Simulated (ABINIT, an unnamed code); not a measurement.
# Lattice dynamics of BaSi2 (P-3m1) in two programs, part 2 of 4

How does BaSi2 (P-3m1) vibrate, and is this structure a minimum?

ABINIT 10.8.3; DFT PBEsol, scalar-relativistic, plane waves, PseudoDojo norm-conserving pseudopotentials.

So far. Step 3 (Relaxation): The volume changes by -2.7 % in this run and stands -2.7 % from the first cell. The relaxed cell has a = 4.045, c = 5.192 Å (conventional setting).

## (5) Linear response at Γ

At q = 0 one unit cell holds all displacements. The response is solved for single atoms along the cell's directions, and symmetry skips those that follow from others. The crystal is treated as a metal, which screens a static field, so no field response is asked.

Input file dfpt_gamma.abi:

```

# common to the responses
getwfk_filepath "gso_WFK"
kptopt 2
nqpt 1
qpt 0.0 0.0 0.0
asr 0
chneut 0

# displacements
rfphon 1
rfatpol 1 3
rfdir 1 1 1
tolvrs 1.0d-10
prtwf 0
prtpot 1

# basis, mesh and filling
ecut 21.5
ngkpt 12 12 8
nshiftk 1
shiftk 0.0 0.0 0.0
istwfk *1
occopt 7
tsmear 0.01
nband 15
nstep 100
diemac 1000000.0
prtebands 0
prtgsr 0

# cell and atoms
acell 3*1.0 Angstrom
rprim 
    4.04475271 0.0 0.0
    -2.022376355 3.502858599 0.0
    0.0 0.0 5.191753269
ntypat 2
znucl 56 14
natom 3
typat 1 2 2
xred 
    0.0 0.0 0.0
    1/3 2/3 0.4439354224
    2/3 1/3 0.5560645776
pp_dirpath "./pseudo"
pseudos "Ba.upf, Si.upf"
```

Run with:

```bash
> OMP_NUM_THREADS=1 mpirun -n 16 abinit dfpt_gamma.abi > dfpt_gamma.log
```

Numbers of over 12 decimals in the logs are rounded to 6 here.

dfpt_gamma.abo, the main output file:

```text
[banners, grids, parts of the stress and lines that vanish by symmetry left out]
- input  file    -> dfpt_gamma.abi
- output file    -> dfpt_gamma.abo
- root for input  files -> dfpt_gammai
- root for output files -> dfpt_gammao

 Symmetries : space group P-3 m 1 (#164); Bravais hP (primitive hexag.)
================================================================================
 Values of the parameters that define the memory need of the present run (RF).
     intxc =       0      iscf =       7    lmnmax =       6     lnmax =       6
     mgfft =      45  mpssoang =       3    mqgrid =    3001     natom =       3
  nloc_mem =       1    nspden =       1   nspinor =       1    nsppol =       1
      nsym =      12    n1xccc =    2501    ntypat =       2    occopt =       7
   xclevel =       2
-    mband =          15        mffmem =           1         mkmem =          37
-   mkqmem =          37        mk1mem =          37           mpw =        2386
      nfft =       46080          nkpt =         580
- my_mband =          15
================================================================================
================================================================================

--------------------------------------------------------------------------------
------------- Echo of variables that govern the present computation ------------
--------------------------------------------------------------------------------
-
- outvars: echo of selected default values
-   iomode0 =  0 , fftalg0 =312 , wfoptalg0 =  0
-
- outvars: echo of global parameters not present in the input file
-  max_nthreads =    1
-
 -outvars: echo values of preprocessed input variables
 [... echo left out ...]
================================================================================

 chkinp: Checking input parameters for consistency.

[...]
== DATASET  1 ==================================================================
-   mpi_nproc: 16, omp_nthreads: 1 (-1 if OMP is not activated)

--- !DatasetInfo
iteration_state: {dtset: 1, }
dimensions: {natom: 3, nkpt: 580, mband: 15, nsppol: 1, nspinor: 1, nspden: 1, mpw: 2386, }
cutoff_energies: {ecut:  21.5, pawecutdg:  -1.0, }
electrons: {nelect:   1.80000000E+01, charge:   0.00000000E+00, occopt:   7.00000000E+00, tsmear:   1.00000000E-02, }
meta: {optdriver: 1, rfphon: 1, }
...

 mkfilename: getwfk from: gso_WFK

 Real(R)+Recip(G) space primitive vectors, cartesian coordinates (Bohr,Bohr^-1):
 R(1)=  7.6434749  0.0000000  0.0000000  G(1)=  0.1308305  0.0755351  0.0000000
 R(2)= -3.8217374  6.6194434  0.0000000  G(2)=  0.0000000  0.1510701  0.0000000
 R(3)=  0.0000000  0.0000000  9.8109918  G(3)=  0.0000000  0.0000000  0.1019265
 Unit cell volume ucvol=  4.9639252E+02 bohr^3
 Angles (23,13,12)=  9.00000000E+01  9.00000000E+01  1.20000000E+02 degrees
 setup1 : take into account q-point for computing boxcut.

 getcut: wavevector=  0.0000  0.0000  0.0000  ngfft=  32  32  45
         ecut(hartree)=     21.500   => boxcut(ratio)=   2.00574

--- Pseudopotential description ------------------------------------------------
- pspini: atom type   1  psp file is ./pseudo/Ba.upf

- pspini: atom type   2  psp file is ./pseudo/Si.upf

   7.57863982E+02                                ecore*ucvol(ha*bohr**3)
--------------------------------------------------------------------------------

 ==>  initialize data related to q vector <==

 The list of irreducible perturbations for this q vector is:
    1)    idir= 1    ipert=   1
    2)    idir= 3    ipert=   1
    3)    idir= 1    ipert=   2
    4)    idir= 3    ipert=   2

[...]
The perturbation idir=   2  ipert=   1 is
 symmetric of a previously calculated perturbation.
 So, its SCF calculation is not needed.

 The perturbation idir=   2  ipert=   2 is
 symmetric of a previously calculated perturbation.
 So, its SCF calculation is not needed.

 The perturbation idir=   1  ipert=   3 is
 symmetric of a previously calculated perturbation.
 So, its SCF calculation is not needed.

 The perturbation idir=   2  ipert=   3 is
 symmetric of a previously calculated perturbation.
 So, its SCF calculation is not needed.

 The perturbation idir=   3  ipert=   3 is
 symmetric of a previously calculated perturbation.
 So, its SCF calculation is not needed.

--------------------------------------------------------------------------------
 Perturbation wavevector (in red.coord.)   0.000000  0.000000  0.000000
 Perturbation : displacement of atom   1   along direction   1
 Found     2 symmetries that leave the perturbation invariant.

[...]
dfpt_looppert : total number of electrons, from k and k+q
  fully or partially occupied states are    1.800000E+01 and    1.800000E+01.
 Initialisation of the first-order wave-functions :
  ireadwf=   0

--- !BeginCycle
iteration_state: {dtset: 1, }
solver: {iscf: 7, nstep: 100, nline: 4, wfoptalg: 0, }
tolerances: {tolvrs: 1.00E-10, }
...

     iter   2DEtotal(Ha)        deltaE(Ha) residm    vres2
-ETOT  1   2.166586     -7.293E+02 1.551E+00 1.038E+02
 ETOT  2   1.841046     -3.255E-01 8.346E-02 3.678E+00
 ETOT  3   1.838865     -2.181E-03 3.790E-03 1.137E-01
 ETOT  4   1.838807     -5.750E-05 1.105E-03 4.560E-03
 ETOT  5   1.838806     -1.474E-06 1.691E-04 9.728E-05
[...]
At SCF step    9       vres2   =  3.17E-12 < tolvrs=  1.00E-10 =>converged.
[...]
Mean square residual over all n,k,spin=   53.207E-11; max=  20.537E-07

 Thirteen components of 2nd-order total energy (hartree) are
 1,2,3: 0th-order hamiltonian combined with 1st-order wavefunctions
     kin0=   5.68088869E+02 eigvalue=   5.75374929E+01  local=  -4.08381087E+02
 4,5,6: 1st-order hamiltonian combined with 1st and 0th-order wfs
 loc psp =  -5.97043252E+02  Hartree=   1.86085232E+02     xc=  -5.97355573E+01
 note that "loc psp" includes a xc core correction that could be resolved
 7,8,9: eventually, occupation + non-local contributions
    edocc=   6.50451404E+01     enl0=   3.20982095E+02   enl1=  -8.62201119E+02
 1-9 gives the relaxation energy (to be shifted if some occ is /=2.0)
   erelax=  -7.29622187E+02
 10,11,12 Non-relaxation  contributions : frozen-wavefunctions and Ewald
 fr.local=   2.93583409E+02 fr.nonlo=   4.32346920E+02  Ewald=   1.58443343E+01
 13,14 Frozen wf xc core corrections (1) and (2)
 frxc 1  =  -7.78952833E+01  frxc 2 =   6.75816124E+01
 Resulting in :
 2DEtotal=    0.1838805901E+01 Ha. Also 2DEtotal=    0.500364576098E+02 eV
    (2DErelax=   -7.2962218652E+02 Ha. 2DEnonrelax=    7.3146099242E+02 Ha)
    (  non-var. 2DEtotal :    1.8388064646E+00 Ha)

[...]
Perturbation wavevector (in red.coord.)   0.000000  0.000000  0.000000
 Perturbation : displacement of atom   1   along direction   3
 Found     6 symmetries that leave the perturbation invariant.

[...]
dfpt_looppert : total number of electrons, from k and k+q
  fully or partially occupied states are    1.800000E+01 and    1.800000E+01.
 Initialisation of the first-order wave-functions :
  ireadwf=   0

--- !BeginCycle
iteration_state: {dtset: 1, }
solver: {iscf: 7, nstep: 100, nline: 4, wfoptalg: 0, }
tolerances: {tolvrs: 1.00E-10, }
...

     iter   2DEtotal(Ha)        deltaE(Ha) residm    vres2
-ETOT  1   8.848954     -1.311E+03 2.546E+00 1.331E+04
[...]
At SCF step   10       vres2   =  2.36E-11 < tolvrs=  1.00E-10 =>converged.
[...]
Mean square residual over all n,k,spin=   11.706E-11; max=  13.183E-08

 Thirteen components of 2nd-order total energy (hartree) are
 1,2,3: 0th-order hamiltonian combined with 1st-order wavefunctions
     kin0=   9.50632136E+02 eigvalue=   9.61491945E+01  local=  -6.81788142E+02
 4,5,6: 1st-order hamiltonian combined with 1st and 0th-order wfs
 loc psp =  -1.20462342E+03  Hartree=   4.13207739E+02     xc=  -1.01420605E+02
 note that "loc psp" includes a xc core correction that could be resolved
 7,8,9: eventually, occupation + non-local contributions
    edocc=   1.08158679E+02     enl0=   5.30063773E+02   enl1=  -1.42538213E+03
 1-9 gives the relaxation energy (to be shifted if some occ is /=2.0)
   erelax=  -1.31500278E+03
 10,11,12 Non-relaxation  contributions : frozen-wavefunctions and Ewald
 fr.local=   4.79106362E+02 fr.nonlo=   7.14640408E+02  Ewald=   1.42730438E+02
 13,14 Frozen wf xc core corrections (1) and (2)
 frxc 1  =  -1.28317879E+02  frxc 2 =   1.11318761E+02
 Resulting in :
 2DEtotal=    0.4475312337E+01 Ha. Also 2DEtotal=    0.121779452586E+03 eV
    (2DErelax=   -1.3150027766E+03 Ha. 2DEnonrelax=    1.3194780890E+03 Ha)
    (  non-var. 2DEtotal :    4.4753128225E+00 Ha)

[...]
Perturbation wavevector (in red.coord.)   0.000000  0.000000  0.000000
 Perturbation : displacement of atom   2   along direction   1
 The set of symmetries contains only one element for this perturbation.

[...]
dfpt_looppert : total number of electrons, from k and k+q
  fully or partially occupied states are    1.800000E+01 and    1.800000E+01.
 Initialisation of the first-order wave-functions :
  ireadwf=   0

--- !BeginCycle
iteration_state: {dtset: 1, }
solver: {iscf: 7, nstep: 100, nline: 4, wfoptalg: 0, }
tolerances: {tolvrs: 1.00E-10, }
...

     iter   2DEtotal(Ha)        deltaE(Ha) residm    vres2
-ETOT  1   6.271651     -8.754E+01 3.147E+00 7.543E+02
[...]
At SCF step    9       vres2   =  6.30E-12 < tolvrs=  1.00E-10 =>converged.
[...]
Mean square residual over all n,k,spin=   24.363E-10; max=  57.398E-07

 Thirteen components of 2nd-order total energy (hartree) are
 1,2,3: 0th-order hamiltonian combined with 1st-order wavefunctions
     kin0=   7.25852396E+01 eigvalue=  -3.21739372E+00  local=  -4.14094750E+01
 4,5,6: 1st-order hamiltonian combined with 1st and 0th-order wfs
 loc psp =  -5.09731194E+01  Hartree=   2.01374498E+01     xc=  -7.14558798E+00
 note that "loc psp" includes a xc core correction that could be resolved
 7,8,9: eventually, occupation + non-local contributions
    edocc=   7.56156826E+00     enl0=   3.94540483E+01   enl1=  -1.24958579E+02
 1-9 gives the relaxation energy (to be shifted if some occ is /=2.0)
   erelax=  -8.79658496E+01
 10,11,12 Non-relaxation  contributions : frozen-wavefunctions and Ewald
 fr.local=  -1.72153588E+00 fr.nonlo=   6.98206800E+01  Ewald=   2.79294733E+01
 13,14 Frozen wf xc core corrections (1) and (2)
 frxc 1  =  -7.86297622E+00  frxc 2 =   5.64149718E+00
 Resulting in :
 2DEtotal=    0.5841288725E+01 Ha. Also 2DEtotal=    0.158949563665E+03 eV
    (2DErelax=   -8.7965849649E+01 Ha. 2DEnonrelax=    9.3807138374E+01 Ha)
    (  non-var. 2DEtotal :    5.8412889554E+00 Ha)

[...]
Perturbation wavevector (in red.coord.)   0.000000  0.000000  0.000000
 Perturbation : displacement of atom   2   along direction   3
 Found     6 symmetries that leave the perturbation invariant.

--------------------------------------------------------------------------------

--------------------------------------------------------------------------------

 dfpt_looppert : total number of electrons, from k and k+q
  fully or partially occupied states are    1.800000E+01 and    1.800000E+01.
 Initialisation of the first-order wave-functions :
  ireadwf=   0

--- !BeginCycle
iteration_state: {dtset: 1, }
solver: {iscf: 7, nstep: 100, nline: 4, wfoptalg: 0, }
tolerances: {tolvrs: 1.00E-10, }
...

     iter   2DEtotal(Ha)        deltaE(Ha) residm    vres2
-ETOT  1   4.000851     -1.607E+02 9.878E-01 4.029E+03
[...]
ETOT  9   2.782578     -2.780E-11 2.655E-06 1.924E-09
 ETOT 10   2.782578     -1.279E-12 6.902E-07 4.450E-11

 At SCF step   10       vres2   =  4.45E-11 < tolvrs=  1.00E-10 =>converged.
[...]
Mean square residual over all n,k,spin=   70.072E-11; max=  69.020E-08

 Thirteen components of 2nd-order total energy (hartree) are
 1,2,3: 0th-order hamiltonian combined with 1st-order wavefunctions
     kin0=   1.18841592E+02 eigvalue=  -7.57230194E+00  local=  -7.04878549E+01
 4,5,6: 1st-order hamiltonian combined with 1st and 0th-order wfs
 loc psp =  -1.18797054E+02  Hartree=   4.97532486E+01     xc=  -1.31501766E+01
 note that "loc psp" includes a xc core correction that could be resolved
 7,8,9: eventually, occupation + non-local contributions
    edocc=   1.23304667E+01     enl0=   7.21836350E+01   enl1=  -2.05000163E+02
 1-9 gives the relaxation energy (to be shifted if some occ is /=2.0)
   erelax=  -1.61898609E+02
 10,11,12 Non-relaxation  contributions : frozen-wavefunctions and Ewald
 fr.local=   1.22186536E+01 fr.nonlo=   1.11289516E+02  Ewald=   4.44262577E+01
 13,14 Frozen wf xc core corrections (1) and (2)
 frxc 1  =  -1.30482704E+01  frxc 2 =   9.79502894E+00
 Resulting in :
 2DEtotal=    0.2782577502E+01 Ha. Also 2DEtotal=    0.757177911726E+02 eV
    (2DErelax=   -1.6189860865E+02 Ha. 2DEnonrelax=    1.6468118615E+02 Ha)
    (  non-var. 2DEtotal :    2.7825775426E+00 Ha)

[...]
---- first-order wavefunction calculations are completed ----

 ==> Compute Derivative Database <==

 [... matrices left out ...]
  Phonon wavevector (reduced coordinates) :  0.00000  0.00000  0.00000
 Phonon energies in Hartree :
  -8.459133E-06 -8.459132E-06  1.920225E-06  6.583851E-04  6.583851E-04
   8.000178E-04  8.215822E-04  1.896885E-03  1.896885E-03
 Phonon frequencies in cm-1    :
- -1.856565E+00 -1.856565E+00  4.214407E-01  1.444988E+02  1.444988E+02
-  1.755836E+02  1.803164E+02  4.163181E+02  4.163181E+02

== END DATASET(S) ==============================================================
================================================================================

 -outvars: echo values of variables after computation
            acell      1.8897261259E+00  1.8897261259E+00  1.8897261259E+00 Bohr
           etotal      2.7825775022E+00
            fcart      0.0000000000E+00  0.0000000000E+00  0.0000000000E+00
           strten      0.0000000000E+00  0.0000000000E+00  0.0000000000E+00
================================================================================
```

This step gave:

```yaml
largest_acoustic_frequency_at_the_zone_centre_before_the_sum_rule: -1.86 cm⁻¹
highest_optical_zone_centre_mode_no_lo_to_term: 416.3 cm⁻¹
lowest_optical_zone_centre_mode: 144.5 cm⁻¹
```

The acoustic modes at Γ come out as far as 1.9 cm⁻¹ from zero, where they should vanish, a small numerical error.

## (6) Phonons on a q mesh

Linear response treats each wavevector of the 3×3×2 mesh in the unit cell; the first-order potentials are kept for the electron-phonon matrix elements.

Input file dfpt_q.abi:

```
ndtset 5

# wavevectors
qpt1 0.3333333333 0.0 0.0
qpt2 0.3333333333 0.3333333333 0.0
qpt3 0.0 0.0 0.5
qpt4 0.3333333333 0.0 0.5
qpt5 0.3333333333 0.3333333333 0.5

# displacements
getwfk_filepath "gso_WFK"
getwfq_filepath "gso_WFK"
kptopt 3
nqpt 1
rfphon 1
rfatpol 1 3
rfdir 1 1 1
tolvrs 1.0d-10
prtwf 0
prtpot 1

# basis, mesh and filling
ecut 21.5
ngkpt 12 12 8
nshiftk 1
shiftk 0.0 0.0 0.0
istwfk *1
occopt 7
tsmear 0.01
nband 15
nstep 100
diemac 1000000.0
prtebands 0
prtgsr 0

# cell and atoms
acell 3*1.0 Angstrom
rprim 
    4.04475271 0.0 0.0
    -2.022376355 3.502858599 0.0
    0.0 0.0 5.191753269
ntypat 2
znucl 56 14
natom 3
typat 1 2 2
xred 
    0.0 0.0 0.0
    1/3 2/3 0.4439354224
    2/3 1/3 0.5560645776
pp_dirpath "./pseudo"
pseudos "Ba.upf, Si.upf"
```

Run with:

```bash
> OMP_NUM_THREADS=1 mpirun -n 16 abinit dfpt_q.abi > dfpt_q.log
```

dfpt_q.abo, the main output file:

```text
[banners, grids, parts of the stress and lines that vanish by symmetry left out]
- input  file    -> dfpt_q.abi
- output file    -> dfpt_q.abo
- root for input  files -> dfpt_qi
[...]
DATASET    1 : space group P-3 m 1 (#164); Bravais hP (primitive hexag.)
[...]
nfft =       46080          nkpt =        1152
[...]
DATASET    2 : space group P-3 m 1 (#164); Bravais hP (primitive hexag.)
[...]
nfft =       46080          nkpt =        1152
[...]
DATASET    3 : space group P-3 m 1 (#164); Bravais hP (primitive hexag.)
[...]
nfft =       46080          nkpt =        1152
[...]
DATASET    4 : space group P-3 m 1 (#164); Bravais hP (primitive hexag.)
[...]
nfft =       46080          nkpt =        1152
[...]
DATASET    5 : space group P-3 m 1 (#164); Bravais hP (primitive hexag.)
[...]
nfft =       46080          nkpt =        1152
[...]
== DATASET  1 ==================================================================
[...]
cutoff_energies: {ecut:  21.5, pawecutdg:  -1.0, }
[...]
Perturbation : displacement of atom   1   along direction   1
[...]
-ETOT  1   8.831706     -8.457E+02 4.123E+00 6.038E+04
 ETOT  2   3.226465     -5.605E+00 1.435E+00 1.955E+02
 ETOT  3   3.169441     -5.702E-02 4.088E-01 2.173E+02
 ETOT  4   3.150331     -1.911E-02 7.325E-02 3.774E-01
 ETOT  5   3.150255     -7.616E-05 5.585E-02 7.517E-03
[...]
At SCF step   11       vres2   =  1.09E-11 < tolvrs=  1.00E-10 =>converged.
[...]
Perturbation : displacement of atom   1   along direction   2
[...]
-ETOT  1   2.882105     -7.428E+02 1.563E+00 4.429E+02
[...]
At SCF step    9       vres2   =  2.99E-11 < tolvrs=  1.00E-10 =>converged.
[...]
Perturbation : displacement of atom   1   along direction   3
[...]
-ETOT  1   6.816423     -1.270E+03 1.994E+01 4.016E+03
[...]
At SCF step   10       vres2   =  4.24E-11 < tolvrs=  1.00E-10 =>converged.
[...]
Perturbation : displacement of atom   2   along direction   1
[...]
-ETOT  1   8.523512     -1.050E+02 3.148E+00 2.093E+04
[...]
At SCF step   11       vres2   =  3.55E-12 < tolvrs=  1.00E-10 =>converged.
[...]
Perturbation : displacement of atom   2   along direction   2
[...]
-ETOT  1   6.300274     -8.978E+01 2.401E+00 1.590E+03
[...]
Perturbation : displacement of atom   2   along direction   3
[...]
-ETOT  1   4.231545     -1.537E+02 1.085E+00 2.460E+03
[...]
Phonon wavevector (reduced coordinates) :  0.33333  0.00000  0.00000
 Phonon energies in Hartree :
[...]
Phonon frequencies in cm-1    :
-  7.846230E+01  8.068056E+01  9.535901E+01  1.597149E+02  1.640627E+02
-  1.751493E+02  2.557337E+02  3.770502E+02  3.916270E+02
[...]
== DATASET  2 ==================================================================
[...]
cutoff_energies: {ecut:  21.5, pawecutdg:  -1.0, }
[...]
- 14.00000   4.00000  180301                  znucl, zion, pspdat
[...]
Perturbation : displacement of atom   1   along direction   1
[...]
-ETOT  1   5.217954     -8.078E+02 1.541E+01 5.485E+03
[...]
Perturbation : displacement of atom   1   along direction   3
[...]
-ETOT  1   8.469739     -1.286E+03 1.880E+01 1.300E+04
[...]
Perturbation : displacement of atom   2   along direction   1
[...]
-ETOT  1   7.624068     -9.923E+01 2.888E+00 6.709E+03
[...]
At SCF step   10       vres2   =  6.86E-11 < tolvrs=  1.00E-10 =>converged.
[...]
Perturbation : displacement of atom   2   along direction   3
[...]
-ETOT  1   5.269292     -1.554E+02 2.076E+00 4.806E+03
[...]
ETOT  9   3.812447     -1.612E-11 3.013E+00 1.637E-09
 ETOT 10   3.812447      3.695E-13 7.736E-01 2.157E-11
 At SCF step   10       vres2   =  2.16E-11 < tolvrs=  1.00E-10 =>converged.
[...]
Phonon wavevector (reduced coordinates) :  0.33333  0.33333  0.50000
 Phonon energies in Hartree :
[...]
Phonon frequencies in cm-1    :
-  8.952066E+01  9.995677E+01  9.995677E+01  1.750672E+02  1.750672E+02
-  1.964143E+02  3.138035E+02  3.138035E+02  3.734039E+02
[...]
strten3     0.0000000000E+00  0.0000000000E+00  0.0000000000E+00
           
================================================================================
```

This step gave:

* lowest mode on the q mesh (acoustic ones at the zone centre apart): 76.54 cm⁻¹

Frequencies (cm⁻¹) before the sum rule at the irreducible wavevectors but Γ, which is solved apart; negative means imaginary. Frequencies by wavevector:

| q (fractions) | star | mode 1 | mode 2 | mode 3 | mode 4 | mode 5 | mode 6 | mode 7 | mode 8 | mode 9 |
| --- | --- | --- | --- | --- | --- | --- | --- | --- | --- | --- |
| 0.3333 0 0 | 6 | 78.46 | 80.68 | 95.36 | 159.7 | 164.1 | 175.2 | 255.7 | 377.1 | 391.6 |
| 0.3333 0.3333 0 | 2 | 81.72 | 81.72 | 89.04 | 170.5 | 170.5 | 200.9 | 312.2 | 312.2 | 377.4 |
| 0 0 0.5 | 1 | 77.33 | 81.39 | 81.39 | 125.8 | 125.8 | 172.4 | 175.4 | 416.6 | 416.6 |
| 0.3333 0 0.5 | 6 | 76.54 | 77.65 | 91.59 | 160.8 | 168.8 | 177.7 | 254.6 | 373.1 | 389.9 |
| 0.3333 0.3333 0.5 | 2 | 89.52 | 99.96 | 99.96 | 175.1 | 175.1 | 196.4 | 313.8 | 313.8 | 373.4 |

(Continued in part 3 of 4.)

[Host names and launcher messages were left out of these logs when they were recorded.]

[Logs are printed without paths, hosts, clocks, repeated set-up lines and the standing remarks that a program may print on its own settings, such as how far it seeks lower states.]

[Hosts, paths, dates, database ids (printed as entryN), source tags and the programs' standing remarks are cut or masked in the printed files.]
